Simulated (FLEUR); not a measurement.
# Collinear magnetic orders of NdCd with FLEUR, part 3 of 3

Aim: find out whether NdCd carries moments, and which collinear order costs least.

FLEUR MaX-R8.1; PBE with U = 6 eV on Nd f; all-electron FLAPW, Dirac cores, scalar-relativistic bands.

So far, largest spin moment in the muffin-tin sphere (μB): step 2 (order 1, typed as ferro +) 3.29; step 3 (start 2: antiferro q=(1/2,1/2,1/2) +-) 3.10; step 4 (order 3, typed as antiferro q=(0,1/2,1/2) +-) 3.17.

### Step 6. Spin–orbit coupling, moments along [001]

Level of this step: PBE with U = 6 eV on Nd f; all-electron FLAPW, Dirac cores, scalar-relativistic bands with spin-orbit coupling (FLEUR).

Spin–orbit coupling ties the spins to the lattice and lets orbital moments form.

A new self-consistent run of the start ferro +, with the moments along z. Here n_mmp_mat seeds f states of whole m by Hund's three rules. The k list default-1 (kpts.xml, not shown) is a Γ-centred 6×6×6 mesh.

Contents of inp.xml:

```
<?xml version="1.0" encoding="UTF-8" standalone="no"?>
<fleurInput fleurInputVersion="0.39">
   <comment>
      NdCd
   </comment>
   <calculationSetup>
      <cutoffs Kmax="3.6" Gmax="10.8" GmaxXC="10.8" numbands="72"/>
      <scfLoop itmax="130" minDistance="0.0001" maxIterBroyd="15" imix="Anderson" alpha="0.05" precondParam="0.0" spinf="2.0" sdNocoIR="T"/>
      <coreElectrons ctail="T" frcor="F" kcrel="0" coretail_lmax="0"/>
      <xcFunctional name="pbe" relativisticCorrections="F"/>
      <magnetism jspins="2"/>
      <soc l_soc="T" theta="0.0" phi="0.0" spav="F"/>
      <expertModes spex="0" secvar="F"/>
      <geometryOptimization l_f="F" forcealpha="1.0" forcemix="BFGS" epsdisp="0.00001" epsforce="0.00001"/>
      <ldaU l_linMix="F" mixParam="0.05" spinf="1.0"/>
   </calculationSetup>
   <cell>
      <bzIntegration valenceElectrons="32.0" mode="hist" fermiSmearingEnergy="0.00293995">
         <kPointListSelection listName="default-1"/>
         <xi:include xmlns:xi="http://www.w3.org/2001/XInclude" href="kpts.xml"> </xi:include>
      </bzIntegration>
      <xi:include xmlns:xi="http://www.w3.org/2001/XInclude" href="sym.xml"> </xi:include>
      <bulkLattice scale="1.0">
         <bravaisMatrix>
            <row-1>    7.2652551748913110     0.0000000000000000     0.0000000000000000</row-1>
            <row-2>    0.0000000000000000     7.2652551748913110     0.0000000000000000</row-2>
            <row-3>    0.0000000000000000     0.0000000000000000     7.2652551748913110</row-3>
         </bravaisMatrix>
      </bulkLattice>
   </cell>
   <atomSpecies>
      <species name="Neodymium 3.001" element="Nd" atomicNumber="60">
         <mtSphere radius="2.8" gridPoints="925" logIncrement="0.014"/>
         <atomicCutoffs lmax="10" lnonsphr="8"/>
         <electronConfig flipSpins="F">
            <coreConfig>(1s1/2) (2s1/2) (2p1/2) (2p3/2) (3s1/2) (3p1/2) (3p3/2) (4s1/2) (3d3/2) (3d5/2) (4p1/2) (4p3/2) (4d3/2) (4d5/2)</coreConfig>
            <valenceConfig>(5s1/2) (5p1/2) (5p3/2) (6s1/2) (4f5/2) (4f7/2)</valenceConfig>
            <stateOccupation state="(4f5/2)" spinUp="1.2147857142857" spinDown="0.4995"/>
            <stateOccupation state="(4f7/2)" spinUp="2.2857142857143" spinDown="0.0"/>
         </electronConfig>
         <energyParameters s="6" p="6" d="5" f="4"/>
         <ldaU l="3" U="6.0" J="0.0" l_amf="F"/>
         <lo type="SCLO" l="0" n="5" eDeriv="0"/>
         <lo type="SCLO" l="1" n="5" eDeriv="0"/>
      </species>
      <species name="Cadmium (Cd)" element="Cd" atomicNumber="48">
         <mtSphere radius="2.8" gridPoints="925" logIncrement="0.014"/>
         <atomicCutoffs lmax="10" lnonsphr="8"/>
         <electronConfig flipSpins="F">
            <coreConfig>(1s1/2) (2s1/2) (2p1/2) (2p3/2) (3s1/2) (3p1/2) (3p3/2) (4s1/2) (3d3/2) (3d5/2)</coreConfig>
            <valenceConfig>(4p1/2) (4p3/2) (5s1/2) (4d3/2) (4d5/2)</valenceConfig>
         </electronConfig>
         <energyParameters s="5" p="5" d="4" f="4"/>
         <lo type="SCLO" l="1" n="4" eDeriv="0"/>
      </species>
   </atomSpecies>
   <atomGroups>
      <atomGroup species="Neodymium 3.001">
         <relPos label="                   1">1.000/2.000 1.000/2.000 1.000/2.000</relPos>
         <force calculate="T" relaxXYZ="TTT"/>
      </atomGroup>
      <atomGroup species="Cadmium (Cd)">
         <relPos label="                   2">.0000000000 .0000000000 .0000000000</relPos>
         <force calculate="T" relaxXYZ="TTT"/>
      </atomGroup>
   </atomGroups>
   <output dos="F" band="F" slice="F">
      <bandDOS minEnergy="-.5*Htr" maxEnergy="0.5*Htr" sigma="0.015" storeEVData="T"/>
      <plotting iplot="0" polar="F">
         <plot TwoD="T" vec1="  1.0  0.0  0.0" vec2="  0.0  1.0  0.0" vec3="  0.0  0.0  1.0" zero="  0.0  0.0  0.0" file="plot"/>
      </plotting>
      <moessbauerParams electricFieldGradient="F" isomerShift="F" coreHyperfine="F" valenceHyperfine="F"/>
   </output>
</fleurInput>
```

Contents of crystal.txt:

```
NdCd
&input film=F cartesian=F /
3.84460747000  0.00000000000  0.00000000000
0.00000000000  3.84460747000  0.00000000000
0.00000000000  0.00000000000  3.84460747000
1.8897261246
1.0 1.0 1.0

2
60 0.50000000000  0.50000000000  0.50000000000 : 3.001
48 0.00000000000  0.00000000000  0.00000000000

&soc 0.0000000 0.0000000 /
&kpt div1=6 div2=6 div3=6 gamma=T /
```

Run with:

```console
OMP_NUM_THREADS=1 inpgen -f crystal.txt > inpgen.log  # inp.xml is then edited as shown
OMP_NUM_THREADS=1 mpirun -n 4 fleur_MPI > fleur.log
```

Log:

```text
[banner, memory and clock lines left out]
Welcome to FLEUR        (www.flapw.de)
      MaX-Release 8.1          (www.max-centre.eu)

 ========== k-point set info ==========
 Selected k-point list: default-1
 k-point list type: mesh
 6 x 6 x 6
 Number of k points: 44

 [... set-up left out ...]
 Iteration:     1   Distance:      19.56262491 me/bohr^3
 Iteration:     2   Distance:      17.05878603 me/bohr^3
 Iteration:     3   Distance:      10.71186191 me/bohr^3
 Iteration:     4   Distance:       8.57251367 me/bohr^3
 Iteration:     5   Distance:       6.53552714 me/bohr^3
 Iteration:     6   Distance:       2.30080418 me/bohr^3
 Iteration:     7   Distance:       2.26643218 me/bohr^3
 Iteration:     8   Distance:       1.63483155 me/bohr^3
[... lines left out ...]
[... 110 iterations left out ...]
[... lines left out ...]
 Iteration:   125   Distance:       0.01959256 me/bohr^3
 Iteration:   126   Distance:       0.07653475 me/bohr^3
 Iteration:   127   Distance:       0.01873323 me/bohr^3
 Iteration:   128   Distance:       0.01825641 me/bohr^3
 Iteration:   129   Distance:       0.01893246 me/bohr^3
 Iteration:   130   Distance:       0.02530161 me/bohr^3

 ********************************************************************
 Run finished successfully
 Stop message:
   all done
 ********************************************************************

--- out.xml (last complete iteration) ---
<iteration numberForCurrentRun="  130" overallNumber="  130">
         [... left out ...]
         <bandgap value="0.0000000000" units="eV"/>
         <sumValenceSingleParticleEnergies value="-15.7209841544" units="Htr"/>
         <FermiEnergy value="0.2940835624" units="Htr"/>
         [... left out ...]
         <magneticMomentsInMTSpheres units="muBohr">
            <globalMagMoment atomType="1" vec="0.00000   0.00000   3.30850"/>
            <globalMagMoment atomType="2" vec="0.00000   0.00000   0.02241"/>
         </magneticMomentsInMTSpheres>
         <orbitalMomentsInMTSpheres units="muBohr">
            <globalMagMoment atomType="1" vec="0.00000   0.00000  -5.87684"/>
            <globalMagMoment atomType="2" vec="0.00000   0.00000   0.00078"/>
         </orbitalMomentsInMTSpheres>
         [... left out ...]
         <totalEnergy value="   -15226.0792274102" units="Htr">
            <sumOfEigenvalues value="    -9299.8748159093">
               <coreElectrons value="-9284.1538317548"/>
               <valenceElectrons value="-15.7209841544"/>
            </sumOfEigenvalues>
         [... left out ...]
            <freeEnergy value="-15226.0806277118"/>
            <extrapolationTo0K value="-15226.0799275610"/>
         </totalEnergy>
         [... left out ...]
         <ldaUDensityMatrixConvergence>
            <distance spin="1" distance="0.002594"/>
            <distance spin="2" distance="0.000019"/>
         </ldaUDensityMatrixConvergence>
         <densityConvergence units="me/bohr^3">
            <chargeDensity spin="1" distance="0.0169520943"/>
            <chargeDensity spin="2" distance="0.0105852598"/>
            <overallChargeDensity distance="0.0253016147"/>
            <spinDensity distance="0.0125964576"/>
         </densityConvergence>
      </iteration>
```

Run time: 3.9 min. Hardware: 4 MPI ranks of Intel Xeon 6975P-C (Granite Rapids), shared host; peak memory 0.38 GiB.

The run stopped without converging, so none of its numbers is a property of the system.

After 130 cycles the density distance stands at 0.025 me/bohr³, above the threshold of 0.0001.

### Step 7. Summary of results

```json
{"lowest state found": "ferromagnetic (typed ferro +)", "largest site spin moment": "3.29 μB", "next finished state": "antiferromagnetic, 30.9 meV a seeded atom higher"}
```

**Reading.** The lowest state found is ferromagnetic, reached from the start ferro +, with moments up to 3.29 μB. The next finished state costs 31 meV a seeded atom. The self-consistent run with spin–orbit coupling gave no result. This is the lowest of 3 finished starts, no proof of the ground state. Open f shells have many stationary orbital fillings, so the state need not be the lowest, and spin-only moments miss the orbital part.

[Logs and program files are shortened in this print: banners, set-up blocks, solver, clock and traceback lines can be left out without a mark of their own.]

[Logs are printed without paths, hosts, clocks, repeated set-up lines and the standing remarks that a program may print on its own settings, such as how far it seeks lower states.]

[Hosts, paths, dates, database ids (printed as entryN), source tags and the programs' standing remarks are cut or masked in the printed files.]

[Where a cell is said to come from a database of computed structures, the database is the Materials Project.]
